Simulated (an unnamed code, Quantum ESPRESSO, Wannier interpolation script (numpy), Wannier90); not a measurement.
# NbRu: intrinsic spin Hall effect

Aim: the intrinsic spin Hall conductivity of NbRu and its change with filling.

Method: PBE, plane waves, spinors with spin–orbit coupling; Wannier interpolation on the unnamed code's states.

Report form: the programs' logs are mostly left out.

## (1) The starting structure

It takes space group C2/m (No. 12, monoclinic). Conventional cell: a = 4.658 Å, b = 3.274 Å, c = 4.237 Å, α = 90.00°, β = 90.20°, γ = 90.00°. Nb has 4 Ru at 2.68 Å and 4 Nb at 2.85 Å nearest. Nearest to Ru lie 4 Nb at 2.68 Å and 4 Ru at 2.85 Å. Farther neighbours are not listed.

As a file:

```cif
data_structure
_symmetry_space_group_name_H-M 'C2/m'
_symmetry_Int_Tables_number 12
_cell_length_a 4.6579
_cell_length_b 3.2742
_cell_length_c 4.2371
_cell_angle_alpha 90.000
_cell_angle_beta 90.196
_cell_angle_gamma 90.000
_cell_volume 64.62
loop_
_atom_site_label
_atom_site_type_symbol
_atom_site_symmetry_multiplicity
_atom_site_Wyckoff_symbol
_atom_site_fract_x
_atom_site_fract_y
_atom_site_fract_z
_atom_site_occupancy
Nb1 Nb 2 a 0.00000 0.00000 0.00000 1
Ru1 Ru 2 d 0.50000 0.00000 0.50000 1
```

The cell is taken from the Materials Project. The cell comes from a database of computed structures and need not be a phase that has been made.

## (2) SCF on spinors

A spin Hall current needs spin–orbit coupling here, so the states are spinors from the start. The run fixes the density and the energy scale for the windows of the Wannier step. A path through the zone is solved too, as a test for the model.

File input.yaml:

```yaml
crystal:
  lattice:
    - [2.328933252, -1.637125, 0.0]
    - [2.328933252, 1.637125, 0.0]
    - [-0.0144865691, 0.0, 4.2370870204]
  atoms:
    - { symbol: Nb, position: [0.0, 0.0, 0.0] }
    - { symbol: Ru, position: [0.5, 0.5, 0.5] }
kpoints:
  mp_grid: { grid: [8, 8, 5] }
  band_path:
    path:
      - [0.0, 0.0, 0.0]
      - [-0.3735363265, 0.3735363265, 0.0]
      - [-0.6264636735, -0.3735363265, 0.0]
      - [-0.5, -0.5, 0.0]
      - [0.0, 0.0, 0.0]
      - [-0.5, -0.5, 0.5]
    npoints: 15
scf:
  occupations: { method: fermi_dirac, width: 0.05 }
  n_extra_bands: 25
  max_iter: 120
hamiltonian:
  xc: pbe
  pseudopotentials: { kind: nc_fr }
magnetization:
  noncollinear: true
  spin_orbit: true
basis:
  ecutwfc: 910.0
output:
  write_bands: true
  eigenvalues: true
checkpoint:
  write: ck
```

On the command line:

```console
$ dft run input.yaml --threads 2 --pin off --max-ram 6144MiB --backend cpu --events-out ev --progress --plain --runs-dir out
```

The job ended after 50 s (2 threads of Arm Neoverse V2, shared host; peak memory 0.76 GiB).

This step gave:

- Fermi energy: 20.18 eV

The run, held to time reversal, converged; its Fermi energy lies at 20.18 eV on this program's zero.

The cutoff lies under the one recommended for these potentials, to save time; total energies need not be converged at it.

## (3) The Wannier set

The dense sums are done on a tight-binding model made from this coarse mesh. The frozen window covers the Fermi energy, where the model has to be best; the outer window reaches high to give the trial orbitals states to project on.

Trial orbitals: Nb 5s, Nb 5p, Nb 4d, Ru 5s, Ru 5p and Ru 4d (36 spinor functions). The windows are counted from the Fermi energy of the run before: outer to 38.9 eV above it, frozen to 3.0 eV.

input.yaml, the sections that differ from step 2:

```yaml
kpoints:
  mp_grid: { grid: [8, 8, 5] }
checkpoint:
  read: ck
  post_process_only: true
output:
  wannier:
    kmesh: [5, 5, 3]
    projections:
      - { species: Nb, l: s, shell: 5 }
      - { species: Nb, l: p, shell: 5 }
      - { species: Nb, l: d, shell: 4 }
      - { species: Ru, l: s, shell: 5 }
      - { species: Ru, l: p, shell: 5 }
      - { species: Ru, l: d, shell: 4 }
    seedname: w
    disentanglement: { window: [13.03, 59.11], frozen_window: [13.03, 23.18] }
# crystal, scf, hamiltonian, magnetization, basis: as in step 2
```

Wall time 97 s (2 threads); peak memory 0.74 GiB; 3.2 min of CPU time.

The run warns that some states missed the solver's threshold; the test on the path below shows whether that reached the model.

The run wrote the overlaps, projections and energies for the next step.

## (4) Berry-phase sums

The spin Berry curvature peaks sharply where spin–orbit coupling splits states near the Fermi energy, so the sum is repeated on finer meshes, and a temperature smooths the occupation step.

A script picks the subspace from the projections, lowers the spread by a short descent, and takes spin and orbital operators from the orthonormalised projections. Pairs of states closer than 0.02 eV are damped in the spin and orbital sums (the key broadening serves the optics alone). Meshes are rounded to multiples of the Wannier mesh, and the results are averaged over the point group, which imposes its zeros and equalities. The tops of the windows are set anew from the energies on the Wannier mesh. 

File berry.in:

```
seed = w
model = projections
fermi_energy = 20.18180
temperature = 300
threads = 2
electrons = 13
meshes = 15 15 9  30 30 18  50 50 30
reduce_mesh = true
outer_window = 13.03 56.78
frozen_window = 13.03 23.18
subspace_iterations = 15
spread_steps = 150
start = atomic
broadening = 0.05
bands_file = bands.tsv
path = 0 0 0  -0.37353633 0.37353633 -0  -0.62646367 -0.37353633 0  -0.5 -0.5 0  0 0 0  -0.5 -0.5 0.5
check_window = 1.5
```

On the command line:

```console
$ python berry.py berry.in
```

It took 66 s on 2 threads; peak memory 0.52 GiB; 1.8 min of CPU time.

The model follows the run's bands within 1.5 eV of the Fermi energy to 25 meV r.m.s. and 128 meV at worst, inside the 50 and 400 meV that were set as limits.

Wannier model against the run's bands. The electronic bands at the labelled points (eV, zero at the Fermi level of the self-consistent run; # counts the bands kept):

```csv
point,#9,#10,#11,#12,#13,#14,#15,#16
Γ,-1.63,-1.63,-0.60,-0.60,-0.24,-0.24,0.71,0.71
0.47 of the way,-1.56,-1.56,-0.69,-0.68,-0.58,-0.58,-0.53,-0.52
C,-1.35,-1.35,1.30,1.30,1.41,1.41,1.92,1.92
0.47 of the way,-2.11,-2.11,-1.48,-1.48,-0.64,-0.64,0.17,0.17
C2,-1.35,-1.35,1.30,1.30,1.41,1.41,1.92,1.92
0.47 of the way,-0.29,-0.29,1.52,1.52,1.81,1.81,2.54,2.54
Y2,0.88,0.88,1.22,1.22,1.54,1.54,2.59,2.60
0.47 of the way,-2.03,-2.02,-1.41,-1.41,0.74,0.74,1.70,1.70
Γ,-1.63,-1.63,-0.60,-0.60,-0.24,-0.24,0.71,0.71
0.47 of the way,-2.23,-2.23,-1.73,-1.73,0.17,0.18,0.70,0.70
M2,-1.98,-1.98,-1.03,-1.02,-0.07,-0.07,1.25,1.25
```

The same for DFT:

```csv
point,#9,#10,#11,#12,#13,#14,#15,#16
Γ,-1.63,-1.63,-0.60,-0.60,-0.24,-0.24,0.71,0.71
C,-1.37,-1.37,1.29,1.29,1.40,1.40,1.92,1.92
C2,-1.37,-1.37,1.29,1.29,1.40,1.40,1.92,1.92
Y2,1.00,1.00,1.19,1.19,1.55,1.55,2.52,2.52
Γ,-1.63,-1.63,-0.60,-0.60,-0.24,-0.24,0.71,0.71
M2,-1.98,-1.98,-1.07,-1.07,-0.06,-0.06,1.24,1.24
```

On the meshes from coarse to fine the spin Hall component z:xy at 300 K reads 252, 144 and 164 (hbar/e) S/cm. The last step changes it by about 12 %, so the sum is not converged.

T = 300 K, mesh [50, 50, 30]. Table of spin Hall conductivity by shift of the Fermi energy, zero at the neutral filling; values in (hbar/e) S/cm:

```csv
shift of the Fermi energy (eV),z:xy,x:yz,y:zx
-1.50,-186,-591,27.1
-1.40,-212,-478,-164
-1.35,-255,-374,-330
-1.25,-333,-260,-543
-1.20,-343,-250,-534
-1.10,-332,-257,-424
-1.00,-269,-196,-371
-0.95,-284,-156,-338
-0.85,-306,-138,-299
-0.75,-256,-111,-288
-0.70,-221,-124,-294
-0.60,-142,-139,-332
-0.55,-111,-158,-321
-0.45,11.7,-40,-209
-0.35,148,-0.9,-112
-0.30,218,5.4,-95.8
-0.20,321,98.8,-17.4
-0.10,260,252,39.1
-0.05,196,330,16.5
0.00,164,412,15.1
0.05,145,415,9.1
0.10,110,369,11.2
0.20,26.4,269,44.7
0.30,-78.5,173,82.5
0.35,-226,135,88.8
0.45,-451,116,73.3
0.55,-407,81.4,28.6
0.60,-333,72.9,3
0.70,-207,121,-18.9
0.75,-121,190,-38.8
0.85,-42.1,200,-55.9
0.95,-8.2,110,26.6
1.00,8.1,84.9,77.8
1.10,23.8,47.1,184
1.20,41.9,56.1,266
1.25,33.6,24.9,173
1.35,96.2,21.3,53
1.40,116,39.4,31.7
1.50,72.9,79.1,-52.5
```

Lorentzian half width 0.05 eV; sound only where both levels lie in the frozen window. Interband conductivity against photon energy:

```csv
photon energy (eV),Re xx (S/cm),Re yy (S/cm),Re zz (S/cm)
0.0000,1155,1761,1562
0.2500,3374,4925,4191
0.5000,5203,6198,7220
0.7500,5878,5394,7512
1.0000,6719,6134,8606
1.2500,9122,7563,7211
1.5000,6779,8796,6550
1.7500,5604,10958,6415
2.0000,5891,12252,6386
2.2500,6482,11145,7299
2.5000,7341,9502,8098
2.7500,7535,8564,9119
3.0000,8786,8069,10203
3.2500,9692,7142,11198
3.5000,10216,7293,12499
3.7500,9572,8103,12349
4.0000,9906,9838,10982
4.2500,10040,10697,10160
4.5000,9720,10703,9162
4.7500,8628,8940,8236
5.0000,7790,7787,8567
5.2500,6986,7280,8394
5.5000,6288,6145,8195
5.7500,5136,5793,7479
6.0000,4476,5075,6758
```

## (5) A changed input

One choice of the model is changed to see whether the results hang on it: a narrow outer window.

Edit berry.in of step 4 so:

```diff
@@ -6,5 +6,4 @@
 electrons = 13
-meshes = 15 15 9  30 30 18  50 50 30
+meshes = 15 15 9  30 30 18
 reduce_mesh = true
-outer_window = 13.03 56.78
 frozen_window = 13.03 23.18
@@ -14,2 +13,3 @@
 broadening = 0.05
+outer_window = 13.03 40.25
 bands_file = bands.tsv
```

On the command line:

```console
$ python berry.py berry.in
```

It took 34 s on 2 threads; peak memory 0.52 GiB.

Numbers from this step:

```yaml
gauge_invariant_spread: 44.17 Å²
miss_along_the_path_near_the_fermi_energy_r_m_s: 0.1429 eV
miss_along_the_path_near_the_fermi_energy_largest: 0.5506 eV
total_spread: 90.16 Å²
```

The miss along the path goes from 25 to 143 meV r.m.s. That is beyond the limits, so its sums don't count.

## (6) A variant

One choice of the model is changed to see whether the results hang on it: a higher frozen window.

Edit berry.in of step 5 so:

```diff
@@ -8,3 +8,3 @@
 reduce_mesh = true
-frozen_window = 13.03 23.18
+outer_window = 13.03 56.78
 subspace_iterations = 15
@@ -13,3 +13,3 @@
 broadening = 0.05
-outer_window = 13.03 40.25
+frozen_window = 13.03 26.18
 bands_file = bands.tsv
```

On the command line:

```console
$ python berry.py berry.in
```

The job ended after 35 s (2 threads; peak memory 0.52 GiB; 45 s of CPU time).

This step gave:

```
gauge-invariant spread                             : 33.68 Å²
miss along the path near the Fermi energy, r.m.s.  : 0.02661 eV
miss along the path near the Fermi energy, largest : 0.1374 eV
total spread                                       : 41.26 Å²
```

On the same mesh the spin Hall value goes from 144 to 134 (hbar/e) S/cm, a change of 7.0 %, on a mesh that isn't converged, so noise and choice aren't told apart.

## (7) What came out

- spin Hall conductivity z:xy (spin:current,field) at 300 K: 164 (hbar/e) S/cm
- orbital Hall conductivity z:xy at 300 K, atom-centred L of all projected shells: 3913 (hbar/e) S/cm
- Wannier functions: 36, miss along the path 25 meV r.m.s. near the Fermi energy

In words: The spin Hall conductivity z:xy is 164 (hbar/e) S/cm (in doubt, see below). Within ±1.0 eV this spin Hall component is largest in size, about -536, with the Fermi energy shifted by 0.50 eV, and it changes sign in that range; away from zero shift the mesh wasn't checked. The largest component of the tensor is another one, x:zy with -443 on the last mesh and -364 on the one before. In doubt: the spin Hall value (not converged in the mesh; on the coarsest mesh the averaging over the point group removed a part that isn't small against it). Only the intrinsic part is computed; wherever there are carriers, scattering adds side-jump and skew parts of either sign. The cell comes from a database of computed structures and need not be a phase that has been made.

[Logs and program files are shortened in this print: banners, set-up blocks, solver, clock and traceback lines can be left out without a mark of their own.]

[Logs are printed without paths, hosts, clocks, repeated set-up lines and the standing remarks that a program may print on its own settings, such as how far it seeks lower states.]

[Hosts, paths, dates, database ids (printed as entryN), source tags and the programs' standing remarks are cut or masked in the printed files.]

[Where a cell is said to come from a database of computed structures, the database is the Materials Project.]

[Lattice constants of own cells that a recipe calls measured were typed without a cited source.]

[This study's Quantum ESPRESSO runs used version 7.5.]
